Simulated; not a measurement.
# ZnSe (F-43m): V_Se, q = 0, part 2 of 2

One charge state (0) of a vacancy in ZnSe (F-43m), run in a cell of 36 host atoms with 1 Se taken out.

Plane-wave PAW DFT, r2SCAN; relaxation and single points of a defect supercell.

So far: The structure; Relaxation, r2SCAN.

### 3. Single point

Level of this step: plane-wave PAW DFT, r2SCAN; single point of a neutral defect supercell on the structure relaxed with r2SCAN; PAW set soft_1.

The relaxed structure is kept and the sampling changed to a 2×2×2 shifted mesh. This run also reports how far each state near the gap is spread.

The sampling is now a 2×2×2 shifted mesh.

q0.point/input.yaml reads:

```yaml
crystal:
  checkpoint: "../q0.relax.run"
  host: checkpoint
basis:
  ecutwfc: 500
  xc_grid: 2
hamiltonian:
  xc: r2scan
  pseudopotentials: { kind: paw, paw: { folder: soft_1 } }
kpoints:
  mp_grid: { grid: [2, 2, 2], shift: [0.5, 0.5, 0.5] }
scf:
  occupations: { method: fermi_dirac, width: 0.01 }
  max_iter: 60
output:
  forces: true
  eigenvalues: true
  charged_corrections:
    epsilon: 7.48
    static_epsilon: 10.54
    defect_position: [0.625, 0.416667, 0.416667]
  eigenstates: { localisation: true }
  populations: true
  band_densities: [{ bands: [v1, v1] }, { bands: [c1, c1] }]
  write_density: true
  write_potential: true
  volumetric_format: npy
checkpoint:
  read: "../q0.relax.run"
  write: "../q0.point.run"
  compress: false
  write_wavefunctions: false
  write_every: 100000
```

The run is started by

```
dft run input.yaml --threads 8 --pin off --max-ram 15073MiB --backend cpu --events-out ev --progress --plain --runs-dir out
```

Numbers of over 12 decimals in the logs are rounded to 6 here.

Output:

```text
[...]
crystal.checkpoint: the structure is that of <dir>, a `relax` run, at its step 12: its result, under r2scan at a charge of 0 e; 35 atoms read, 0 with a starting moment; crystal.structure_sha256 for this input is
[...]
Crystal: 35 atoms, lattice volume = 818.061 Å³
Basis set: ecut = 500 eV, 20687 PW (Γ), exchange–correlation on 120×180×180 points (8 copies of the dense FFT grid, shifted against one another)
Bands: 293, of which v1, the nominal top of the filled ones, is band 244 counted from 1 (243 counted from 0)
Symmetry: 1 space group operations
[...]
k-points: 4 of 8 (time reversal used)
[...]
SCF iter   8: F=-153017.308354 eV  HF=-153017.308354 eV  |F-HF|=2.15e-8  |Δ(HF+E_count)|=   1.12e-7  Δρ=1.91e-6  dr2=2.73e-8  dr2_τ=3.87e-10  ethr=2.05e-11  ⟨swp⟩=11.8  Hψ=9791  notcnv=0
SCF 1 converged in 8 iterations: F = -153017.308354 eV  dr2 = 2.73e-8
[...]
SCF converged after 8 iterations
Free energy (F): -153017.308354 eV
[...]
Internal energy: -153017.308354 eV  (E = F + TS)
E sigma→0 (E₀):  -153017.308354 eV
Fermi energy:    6.855618 eV
[...]
--- Forces (eV/Å), atoms counted from 1 ---
  atom   1  Zn     0.00859942     0.00922141     0.00990430
  atom   2  Se    -0.03155356     0.00855347     0.00821822
  [... 1 atom left out ...]
  atom   4  Se    -0.00547680    -0.00583299     0.06104117
  [... 3 atoms left out ...]
  atom   8  Se    -0.00450261     0.06420106    -0.00611048
  atom   9  Zn     0.00892021    -0.03781681    -0.02795891
  [... 2 atoms left out ...]
  atom  12  Se     0.00682095    -0.08507276    -0.07619967
  [... 3 atoms left out ...]
  atom  16  Se     0.01021755    -0.07486795    -0.08434442
  [... 7 atoms left out ...]
  atom  24  Se    -0.05793238    -0.01307789    -0.00626603
  [... 2 atoms left out ...]
  atom  27  Zn    -0.01373756    -0.01850894    -0.01804161
  atom  28  Zn    -0.02411612    -0.08371968     0.04164983
  [... 2 atoms left out ...]
  atom  31  Se    -0.06075191    -0.00767924    -0.00654078
  atom  32  Zn    -0.03267100     0.04998916    -0.08770300
  [... 3 atoms left out ...]
  max |Σ_I F_I| component: 1.04e-4 eV/Å
--- Band table (eV) ---
[...]
[... further k-points left out ...]
--- Löwdin populations: 35 sites ---
  site symbol       q [e]
     0     Zn     10.7094
     1     Se     17.1048
  [... 1 atom left out ...]
     3     Se     17.1033
  [... 3 atoms left out ...]
     7     Se     17.1044
     8     Zn     11.1530
  [... 2 atoms left out ...]
    11     Se     17.0975
  [... 3 atoms left out ...]
    15     Se     17.0969
  [... 7 atoms left out ...]
    23     Se     17.1029
  [... 2 atoms left out ...]
    26     Zn     10.7619
    27     Zn     10.9179
  [... 2 atoms left out ...]
    30     Se     17.1037
    31     Zn     10.9363
  [... 3 atoms left out ...]
  spilling = 0.007068 (of n_electrons = 488.000000)
--- Band densities, each state counted as filled ---
  window                                       electrons  max residual (eV)  cut levels
  bands: [v1, v1]                               2.000000             2.8e-9           0
  bands: [c1, c1]                               2.000000             3.2e-4           0
```

It took 55 s on 8 threads of Arm Neoverse V2, shared host; peak memory 5.6 GiB.

Under r2SCAN at a 2×2×2 shifted mesh the largest force component on this structure is 0.16 eV/Å, so it isn't at rest in these settings.

States next to the filling edge at the first k-point, on the run's own zero (eigenstates.tsv). The participation number counts the atoms that a state is spread over, of 35; bands count from 0.

```
spin  band  energy (eV)  occupation  participation  largest share on  share
both   238        5.115        2.00           21.4              Se18   0.09
both   239        5.230        2.00           21.6              Se31   0.10
both   240        5.313        2.00           21.5               Se4   0.08
both   241        5.482        2.00           15.5               Zn9   0.16
both   242        5.603        2.00           23.1              Se31   0.08
both   243        5.742        2.00           22.5              Se14   0.08
both   244        8.473        0.00           20.8               Zn9   0.10
both   245        8.585        0.00            8.3              Zn28   0.21
both   246        8.914        0.00           26.0               Zn9   0.10
both   247        9.103        0.00           10.7              Zn27   0.24
both   248        9.493        0.00           30.4              Zn19   0.06
```

Under r2SCAN at the first k-point of a 2×2×2 shifted mesh, the highest filled state is spread over 22 of 35 atoms, and the lowest empty one, 2.73 eV above it, is spread over 21 of 35 atoms.

Löwdin populations of the atoms near the centre, and their excess over far atoms of the same element, which can also hold differences between inequivalent host sites (the log counts sites from 0):

```
atom  distance from the centre (Å)  electrons  excess
 Zn9                          1.69     11.153   0.438
Zn32                          2.06     10.936   0.221
Zn28                          2.10     10.918   0.203
Zn27                          2.99     10.762   0.047
 Se4                          3.81     17.103  -0.003
 Se8                          3.82     17.104  -0.002
Se16                          3.83     17.097  -0.009
Se12                          3.84     17.097  -0.008
```

Smooth density of the highest filled band in the bc plane at fractional x = 0.625, through the centre, with atoms of Se within 0.45 Å of it.

Ten even steps from '0' (-0.59 × 1e-2 Å⁻³) to '9' (4.51 × 1e-2 Å⁻³), each cell a mean:
```
1111122111111111111111111112221111
1111111111111111111111111111111111
1111111111122211111111111111111111
3321111111234542111111222111111112
3432111111234565311111232211111112
2310121111234103321111122012111111
1111232111124422321111112112211111
1122343211112345432111111222221111
1111222111111112221111111111111111
1111111112222211111111111111111111
1111111113444542111111111111111111
2211111112468876421112232221111111
2222111112357998642112343343211112
2201211111235799985311353026521111
2211221111123468997421145225642111
1122222111112345676321113434432111
1111111111111123345421111222221111
1111111111111111222221111111111111
1111111111111111111111111111111111
2221111111122211111111233211111112
3322111111122221111111343221111112
2200121111122101211111231012211111
1111232111112211221111112124421111
1112332111111222221111111234421111
```
Columns run along b (12.0 Å), rows up along c (12.0 Å). Atoms in or near the plane, at fractional coordinates: Se at (0.08, 0.08), Se at (0.08, 0.42), Se at (0.09, 0.74), Se at (0.42, 0.08), Se at (0.42, 0.75), Se at (0.74, 0.09), Se at (0.75, 0.42), Se at (0.75, 0.75).

Smooth density of the lowest empty band in the bc plane at fractional x = 0.625, through the centre, with atoms of Se within 0.45 Å of it.

Ten even steps from '0' (-0.70 × 1e-2 Å⁻³) to '9' (4.78 × 1e-2 Å⁻³), each cell a mean:
```
2111111111221111111111111112233332
2211111111222211111111111111223343
2211111111112221111111111111122333
2111111111111222111111111111111222
2112221111122233211111111111111122
1110332111134102221111111011111111
1110232111113311111111111111111111
1112221123221222111111111111111111
1111111245333211111111111111111111
1111111357655542111111111111111111
1111111246999863211111111111111111
1111111223578753221111111111111111
1122211122334332222211111222111111
1101321112222112244432122013221111
1111221122221112467653113212222211
1112221122222112479743211332111221
1111111122332222358853321122111121
1111111112222222234665421111111111
1111111111111111122333211111111111
1111111111111111111111112221111111
1112111111122232111111123332111111
1111211111122102211111121022111111
1111111111111211111111111111111111
1111111111111111111111111112222222
```
Columns run along b (12.0 Å), rows up along c (12.0 Å). Atoms in or near the plane, at fractional coordinates: Se at (0.08, 0.08), Se at (0.08, 0.42), Se at (0.09, 0.74), Se at (0.42, 0.08), Se at (0.42, 0.75), Se at (0.74, 0.09), Se at (0.75, 0.42), Se at (0.75, 0.75).

Valence density in the bc plane at fractional x = 0.625, through the centre, with atoms of Se within 0.45 Å of it. It is the smooth field of the valence electrons, not physical close to the nuclei.

Ten steps, logarithmic in the rise over the least value, from '0' (0 e/Å³) to '9' (40 e/Å³), each cell a mean:
```
1101110001110011110011110000000112
1000000000000000000001110000000001
1100000000001000000000111000000000
1111000000011110000000112110000000
2343100000123542100000124531000001
2489621000014896210000126984100001
1269731100012587421000113785210000
1123321111111123211111111232211111
1101111112332111110011210011100111
1000000001243100000001110000000001
1100000000112100000000111000000000
1211000000000000000000112110000001
2453100000000000000000124421000001
2698410000000000000000137983100001
1378521000000000001121124885210000
1122221100000000001243211232210000
1001111000000000000133210011100011
0000000000100000000011110000000000
1100000000010000000000111000000000
1111000000111110000000122110000001
2454100000123432100000136631000001
2599521000014896210000137983100001
1368621000012687421000113774210000
1123321100111233221111111222111111
```
Columns run along b (12.0 Å), rows up along c (12.0 Å). Atoms in or near the plane, at fractional coordinates: Se at (0.08, 0.08), Se at (0.08, 0.42), Se at (0.09, 0.74), Se at (0.42, 0.08), Se at (0.42, 0.75), Se at (0.74, 0.09), Se at (0.75, 0.42), Se at (0.75, 0.75).

From the caveats of place-levels on the r2SCAN run of this state at a 2×2×2 shifted mesh, each cut to its opening words:

- charge 0: its displacements don't fall off away from the defect: farther atoms stand 0.087 Å off the host's places

### 4. Summary of results

```json
{
 "charge": "0",
 "total moment": "none, the run has no spin polarisation",
 "energy gained in the first finished relaxation of this state as set up": "0.78 eV, from the randomly displaced start",
 "largest displacement from the ideal sites": "0.81 Å",
 "atoms nearest to the centre": "Zn 1.69, Zn 2.06, Zn 2.10, Zn 2.99, Se 3.81, Se 3.82, Se 3.83, Se 3.84 Å",
 "highest filled state at the first k-point": "spread over 22 of 35 atoms",
 "lowest empty state at the first k-point": "2.73 eV above it, spread over 21 of 35 atoms"
}
```

What this shows: At charge 0 the cell relaxes by 0.78 eV from its start (a figure that depends in part on that start) in its first finished relaxation; after the last one (r2SCAN) atoms stand up to 0.81 Å from the ideal sites; at the first k-point the highest filled state is spread over 22 of 35 atoms and the lowest empty one lies 2.73 eV above it. place-levels (r2SCAN) holds charge 0 at 0 μB, and puts (+1/0) at 0.70 eV (no change of the lowest state) and (0/−1) at 2.08 eV above the valence top, with a gap of 1.87 eV. The energy fell by 0.783 eV from the randomly displaced start; against the sites as typed, Zn9 ends farthest off, by 0.81 Å, once the mean shift is taken out. Limits: the images are only 8.0 Å apart; r2SCAN makes the gap too small and tends to spread out bound carriers; force components of up to 0.16 eV/Å remain in a run at the final settings.

[Logs are printed without paths, hosts, clocks, repeated set-up lines and the standing remarks that a program may print on its own settings, such as how far it seeks lower states.]

[Hosts, paths, dates, database ids (printed as entryN), source tags and the programs' standing remarks are cut or masked in the printed files.]

[A defect's name tells the site on which it was built; relaxed atoms can leave that site.]

[For some hosts the program warned that the k-mesh of the response run may be too coarse for force constants and the static dielectric constant; such warnings are not shown here.]
